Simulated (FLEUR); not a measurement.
**EuSe: which magnetic order is lowest**

Aim: find out whether EuSe carries moments, and which collinear order costs least.

Program: FLEUR MaX-R8.1. Level of theory: PBEsol with U = 6.7 eV, J = 0.7 eV on Eu f; all-electron FLAPW, Dirac cores, scalar-relativistic bands. Results are calculated unless marked as measured.

## Step 1: Set-up

The structure is cubic, space group Fm-3m (No. 225). The conventional cell has a = 6.191 Å, b = 6.191 Å, c = 6.191 Å, α = 90.00°, β = 90.00°, γ = 90.00°. Eu has 6 Se at 3.10 Å nearest. Nearest to Se lie 6 Eu at 3.10 Å. Farther neighbours and most contacts between anions are not listed.

Coordinates:

```cif
data_structure
_symmetry_space_group_name_H-M 'P 1'
_symmetry_Int_Tables_number 1
_cell_length_a 4.3777
_cell_length_b 4.3777
_cell_length_c 4.3777
_cell_angle_alpha 60.000
_cell_angle_beta 60.000
_cell_angle_gamma 60.000
_cell_volume 59.32
loop_
_atom_site_label
_atom_site_type_symbol
_atom_site_fract_x
_atom_site_fract_y
_atom_site_fract_z
_atom_site_occupancy
Eu1 Eu 0.00000 0.00000 0.00000 1
Se2 Se 0.50000 0.50000 0.50000 1
```

## Step 2: Start 1: ferro +

The parallel start is the test of whether parallel moments hold. A Hubbard U acts on the open shell, since semilocal functionals spread its electrons too much.

The file n_mmp_mat seeds the f occupations with whole cubic orbitals by Hund's first rule, so that the U acts from the first pass. inpgen writes inp.xml from crystal.txt; cutoffs, mixing, functional, smearing and local orbitals are then set in the file. The k list default-1 (kpts.xml, not shown) is a Γ-centred 6×6×6 mesh; where the ranks do not divide the number of points, some are split in two of half the weight.

The input, inp.xml:

```
<?xml version="1.0" encoding="UTF-8" standalone="no"?>
<fleurInput fleurInputVersion="0.39">
   <comment>
      EuSe
   </comment>
   <calculationSetup>
      <cutoffs Kmax="3.6" Gmax="10.8" GmaxXC="10.8" numbands="0"/>
      <scfLoop itmax="130" minDistance="0.0001" maxIterBroyd="15" imix="Anderson" alpha="0.05" precondParam="0.0" spinf="2.0" sdNocoIR="T"/>
      <coreElectrons ctail="T" frcor="F" kcrel="0" coretail_lmax="0"/>
      <xcFunctional name="PBEs" relativisticCorrections="F"/>
      <magnetism jspins="2"/>
      <soc l_soc="F" theta="0.0" phi="0.0" spav="F"/>
      <expertModes spex="0" secvar="F"/>
      <geometryOptimization l_f="F" forcealpha="1.0" forcemix="BFGS" epsdisp="0.00001" epsforce="0.00001"/>
      <ldaU l_linMix="F" mixParam="0.05" spinf="1.0"/>
   </calculationSetup>
   <cell>
      <bzIntegration valenceElectrons="33.0" mode="hist" fermiSmearingEnergy="0.00293995">
         <kPointListSelection listName="default-1"/>
         <xi:include xmlns:xi="http://www.w3.org/2001/XInclude" href="kpts.xml"> </xi:include>
      </bzIntegration>
      <xi:include xmlns:xi="http://www.w3.org/2001/XInclude" href="sym.xml"> </xi:include>
      <bulkLattice scale="1.0">
         <bravaisMatrix>
            <row-1>    0.0000000000000000     5.8496472186992996     5.8496472186992996</row-1>
            <row-2>    5.8496472186992996     0.0000000000000000     5.8496472186992996</row-2>
            <row-3>    5.8496472186992996     5.8496472186992996     0.0000000000000000</row-3>
         </bravaisMatrix>
      </bulkLattice>
   </cell>
   <atomSpecies>
      <species name="Europium (7.000" element="Eu" atomicNumber="63">
         <mtSphere radius="2.8" gridPoints="925" logIncrement="0.014"/>
         <atomicCutoffs lmax="10" lnonsphr="8"/>
         <electronConfig flipSpins="F">
            <coreConfig>(1s1/2) (2s1/2) (2p1/2) (2p3/2) (3s1/2) (3p1/2) (3p3/2) (4s1/2) (3d3/2) (3d5/2) (4p1/2) (4p3/2) (4d3/2) (4d5/2)</coreConfig>
            <valenceConfig>(5s1/2) (5p1/2) (5p3/2) (6s1/2) (4f5/2) (4f7/2)</valenceConfig>
            <stateOccupation state="(4f5/2)" spinUp="3.0" spinDown="0.0"/>
            <stateOccupation state="(4f7/2)" spinUp="4.0" spinDown="0.0"/>
         </electronConfig>
         <energyParameters s="6" p="6" d="5" f="4"/>
         <ldaU l="3" U="6.7" J="0.7" l_amf="F"/>
         <lo type="SCLO" l="0" n="5" eDeriv="0"/>
         <lo type="SCLO" l="1" n="5" eDeriv="0"/>
      </species>
      <species name="Selenium (Se)" element="Se" atomicNumber="34">
         <mtSphere radius="2.8" gridPoints="925" logIncrement="0.014"/>
         <atomicCutoffs lmax="10" lnonsphr="8"/>
         <electronConfig flipSpins="F">
            <coreConfig>(1s1/2) (2s1/2) (2p1/2) (2p3/2) (3s1/2) (3p1/2) (3p3/2)</coreConfig>
            <valenceConfig>(4s1/2) (3d3/2) (3d5/2) (4p1/2) (4p3/2)</valenceConfig>
            <stateOccupation state="(4p1/2)" spinUp="0.666667" spinDown="0.666667"/>
            <stateOccupation state="(4p3/2)" spinUp="1.333333" spinDown="1.333333"/>
         </electronConfig>
         <energyParameters s="4" p="4" d="3" f="4"/>
      </species>
   </atomSpecies>
   <atomGroups>
      <atomGroup species="Europium (7.000">
         <relPos label="                   1">.0000000000 .0000000000 .0000000000</relPos>
         <force calculate="T" relaxXYZ="TTT"/>
      </atomGroup>
      <atomGroup species="Selenium (Se)">
         <relPos label="                   2">1.000/2.000 1.000/2.000 1.000/2.000</relPos>
         <force calculate="T" relaxXYZ="TTT"/>
      </atomGroup>
   </atomGroups>
   <output dos="F" band="F" slice="F">
      <bandDOS minEnergy="-.5*Htr" maxEnergy="0.5*Htr" sigma="0.015" storeEVData="T"/>
      <plotting iplot="0" polar="F">
         <plot TwoD="T" vec1="  1.0  0.0  0.0" vec2="  0.0  1.0  0.0" vec3="  0.0  0.0  1.0" zero="  0.0  0.0  0.0" file="plot"/>
      </plotting>
      <moessbauerParams electricFieldGradient="F" isomerShift="F" coreHyperfine="F" valenceHyperfine="F"/>
   </output>
</fleurInput>
```

The input, crystal.txt:

```
EuSe
&input film=F cartesian=F /
0.00000000000  3.09550000000  3.09550000000
3.09550000000  0.00000000000  3.09550000000
3.09550000000  3.09550000000  0.00000000000
1.8897261246
1.0 1.0 1.0

2
63 0.00000000000  0.00000000000  0.00000000000 : 7.000
34 0.50000000000  0.50000000000  0.50000000000

&kpt div1=6 div2=6 div3=6 gamma=T /
```

The run is started by

```
OMP_NUM_THREADS=1 inpgen -f crystal.txt > inpgen.log  # inp.xml is then edited as shown
OMP_NUM_THREADS=1 mpirun -n 4 fleur_MPI > fleur.log
```

What it wrote:

```text
Welcome to FLEUR        (www.flapw.de)
      MaX-Release 8.1          (www.max-centre.eu)

 ========== k-point set info ==========
 Selected k-point list: default-1
 k-point list type: mesh
 6 x 6 x 6
 Number of k points: 16

 ------------Calculation Setup---------------------------
 Number of MPI-tasks      :            4
 Number of PE/node        :            4
 Number of OMP-threads    :            1
 k-points in parallel     :            4
 pe's per k-point         :            1
 No of k-point loops      :            4
 Eigenvalue solver        :       lapack
 Number of basis functions:          344
 Approximate size of matrices (H+S) per k-point:         0.002 GB
 --------------------------------------------------------
 Iteration:     1   Distance:       4.82875882 me/bohr^3
 Iteration:     2   Distance:       4.43438519 me/bohr^3
 Iteration:     3   Distance:       2.24796139 me/bohr^3
 Iteration:     4   Distance:       1.03668621 me/bohr^3
 Iteration:     5   Distance:       0.92476629 me/bohr^3
 Iteration:     6   Distance:       0.36931639 me/bohr^3
 Iteration:     7   Distance:       0.17370016 me/bohr^3
 Iteration:     8   Distance:       0.04606062 me/bohr^3
 Iteration:     9   Distance:       0.01474262 me/bohr^3
 Iteration:    10   Distance:       0.01081442 me/bohr^3
 Iteration:    11   Distance:       0.00387426 me/bohr^3
 Iteration:    12   Distance:       0.00089480 me/bohr^3
 Iteration:    13   Distance:       0.00054866 me/bohr^3
 Iteration:    14   Distance:       0.00006098 me/bohr^3

 ********************************************************************
 Run finished successfully
 Stop message:
   all done
 ********************************************************************

--- out.xml (last complete iteration) ---
<iteration numberForCurrentRun="   14" overallNumber="   14">
         [... left out ...]
         <bandgap value="1.4631787450" units="eV"/>
         <sumValenceSingleParticleEnergies value="-18.2734335433" units="Htr"/>
         <FermiEnergy value="0.2133743429" units="Htr"/>
         <valenceDensity>
            <mtCharges spin="1">
               <mtCharge atomType="1" total="11.0520300" s="1.0401766" p="2.9327966" d="0.1690807" f="6.9077616"/>
               <mtCharge atomType="2" total="7.7711465" s="0.8919764" p="1.8659503" d="5.0051161" f="0.0055134"/>
            </mtCharges>
            <mtCharges spin="2">
               <mtCharge atomType="1" total="4.0922938" s="1.0329954" p="2.9049710" d="0.1355754" f="0.0164618"/>
               <mtCharge atomType="2" total="7.8328552" s="0.8957522" p="1.9290176" d="5.0034820" f="0.0032052"/>
            </mtCharges>
            <spinDependentCharge spin="1" total="20.0000000" interstitial="1.1768236" mtSpheres="18.8231764"/>
            <spinDependentCharge spin="2" total="13.0000000" interstitial="1.0748509" mtSpheres="11.9251491"/>
            <totalCharge value="33.0000000000"/>
         </valenceDensity>
         [... left out ...]
         <allElectronCharges>
            <spinDependentCharge spin="1" total="52.0000000" interstitial="1.1768348" mtSpheres="50.8231652"/>
            <spinDependentCharge spin="2" total="45.0000000" interstitial="1.0748642" mtSpheres="43.9251358"/>
            <totalCharge value="96.9999999862"/>
         </allElectronCharges>
         <magneticMomentsInMTSpheres units="muBohr">
            <globalMagMoment atomType="1" vec="0.00000   0.00000   6.95974"/>
            <localMagMoment atomType="1" vec="0.00000   0.00000   6.95974"/>
            <globalMagMoment atomType="2" vec="0.00000   0.00000  -0.06171"/>
            <localMagMoment atomType="2" vec="0.00000   0.00000  -0.06171"/>
         </magneticMomentsInMTSpheres>
         <moessbauerParams unitsHFF="kG" unitsIS="e/bohr^3" unitsEFG="Htr/bohr^2">
         </moessbauerParams>
         <totalEnergy value="   -13277.4461078632" units="Htr">
            <sumOfEigenvalues value="    -8077.3662929700">
               <coreElectrons value="-8059.0928594267"/>
               <valenceElectrons value="-18.2734335433"/>
            </sumOfEigenvalues>
            <densityCoulombPotentialIntegral value="-21930.1568356008"/>
            <densityEffectivePotentialIntegral value="-22359.3823171253"/>
            <chargeDenXCDenIntegral value="-326.3830988023"/>
            <FockExchangeEnergyValence value="0.0000000000"/>
            <FockExchangeEnergyCore value="0.0000000000"/>
            <atomTypeDependentContributions atomType="1">
               <electronNucleiInteractionDifferentMTs value="13301.6063840845"/>
               <MadelungTerm value="-26.8274735032"/>
            </atomTypeDependentContributions>
            <atomTypeDependentContributions atomType="2">
               <electronNucleiInteractionDifferentMTs value="2933.0233026131"/>
               <MadelungTerm value="-7.2949940184"/>
            </atomTypeDependentContributions>
            <dftUCorrection value="-0.7515388033"/>
            <tkbTimesEntropy value="0.0000000000"/>
            <freeEnergy value="-13277.4461078632"/>
            <extrapolationTo0K value="-13277.4461078632"/>
         </totalEnergy>
         <ldaUDensityMatrix>
            <densityMatrixFor spin="1" atomType="1" uIndex="1" l="3" U="6.70000000" J="0.70000000">
               (+0.98744,+0.00000) (+0.00000,+0.00000) (+0.00000,+0.00000) (+0.00000,+0.00000) (+0.00075,+0.00000) (+0.00000,+0.00000) (+0.00000,+0.00000)
               (+0.00000,+0.00000) (+0.98537,+0.00000) (+0.00000,+0.00000) (+0.00000,+0.00000) (+0.00000,+0.00000) (+0.00109,+0.00000) (+0.00000,+0.00000)
               (+0.00000,+0.00000) (+0.00000,+0.00000) (+0.98705,+0.00000) (+0.00000,+0.00000) (+0.00000,+0.00000) (+0.00000,+0.00000) (+0.00075,+0.00000)
               (+0.00000,+0.00000) (+0.00000,+0.00000) (+0.00000,+0.00000) (+0.98803,+0.00000) (+0.00000,+0.00000) (+0.00000,+0.00000) (+0.00000,+0.00000)
               (+0.00075,+0.00000) (+0.00000,+0.00000) (+0.00000,+0.00000) (+0.00000,+0.00000) (+0.98705,+0.00000) (+0.00000,+0.00000) (+0.00000,+0.00000)
               (+0.00000,+0.00000) (+0.00109,+0.00000) (+0.00000,+0.00000) (+0.00000,+0.00000) (+0.00000,+0.00000) (+0.98537,+0.00000) (+0.00000,+0.00000)
               (+0.00000,+0.00000) (+0.00000,+0.00000) (+0.00075,+0.00000) (+0.00000,+0.00000) (+0.00000,+0.00000) (+0.00000,+0.00000) (+0.98744,+0.00000)
            </densityMatrixFor>
            <densityMatrixFor spin="2" atomType="1" uIndex="1" l="3" U="6.70000000" J="0.70000000">
               (+0.00312,+0.00000) (+0.00000,+0.00000) (+0.00000,+0.00000) (+0.00000,+0.00000) (+0.00149,+0.00000) (+0.00000,+0.00000) (+0.00000,+0.00000)
               (+0.00000,+0.00000) (+0.00062,+0.00000) (+0.00000,+0.00000) (+0.00000,+0.00000) (+0.00000,+0.00000) (+0.00058,+0.00000) (+0.00000,+0.00000)
               (+0.00000,+0.00000) (+0.00000,+0.00000) (+0.00235,+0.00000) (+0.00000,+0.00000) (+0.00000,+0.00000) (+0.00000,+0.00000) (+0.00149,+0.00000)
               (+0.00000,+0.00000) (+0.00000,+0.00000) (+0.00000,+0.00000) (+0.00428,+0.00000) (+0.00000,+0.00000) (+0.00000,+0.00000) (+0.00000,+0.00000)
               (+0.00149,+0.00000) (+0.00000,+0.00000) (+0.00000,+0.00000) (+0.00000,+0.00000) (+0.00235,+0.00000) (+0.00000,+0.00000) (+0.00000,+0.00000)
               (+0.00000,+0.00000) (+0.00058,+0.00000) (+0.00000,+0.00000) (+0.00000,+0.00000) (+0.00000,+0.00000) (+0.00062,+0.00000) (+0.00000,+0.00000)
               (+0.00000,+0.00000) (+0.00000,+0.00000) (+0.00149,+0.00000) (+0.00000,+0.00000) (+0.00000,+0.00000) (+0.00000,+0.00000) (+0.00312,+0.00000)
            </densityMatrixFor>
         </ldaUDensityMatrix>
         <ldaUDensityMatrixConvergence>
            <distance spin="1" distance="0.000001"/>
            <distance spin="2" distance="0.000000"/>
         </ldaUDensityMatrixConvergence>
         <densityConvergence units="me/bohr^3">
            <chargeDensity spin="1" distance="0.0000307983"/>
            <chargeDensity spin="2" distance="0.0000341866"/>
            <overallChargeDensity distance="0.0000609750"/>
            <spinDensity distance="0.0000227278"/>
         </densityConvergence>
      </iteration>
```

The job ended after 9.2 s (4 MPI ranks of Intel Xeon 6975P-C (Granite Rapids), shared host; peak memory 0.25 GiB; 36 s of CPU time).

Read from the output:

* free energy: -361297.7144 eV
* program's band gap on this mesh (in a metal only a level spacing): 1.463 eV
* magnetization: 7 μB
* final state: ferromagnetic, with opposed induced moments
* largest moment: 6.960 μB

After 14 cycles the largest moment stands at 6.96 μB.

(Continued in part 2 of 3.)

[Logs and program files are shortened in this print: banners, set-up blocks, solver, clock and traceback lines can be left out without a mark of their own.]

[Logs are printed without paths, hosts, clocks, repeated set-up lines and the standing remarks that a program may print on its own settings, such as how far it seeks lower states.]

[Hosts, paths, dates, database ids (printed as entryN), source tags and the programs' standing remarks are cut or masked in the printed files.]

[Where a cell is said to come from a database of computed structures, the database is the Materials Project.]
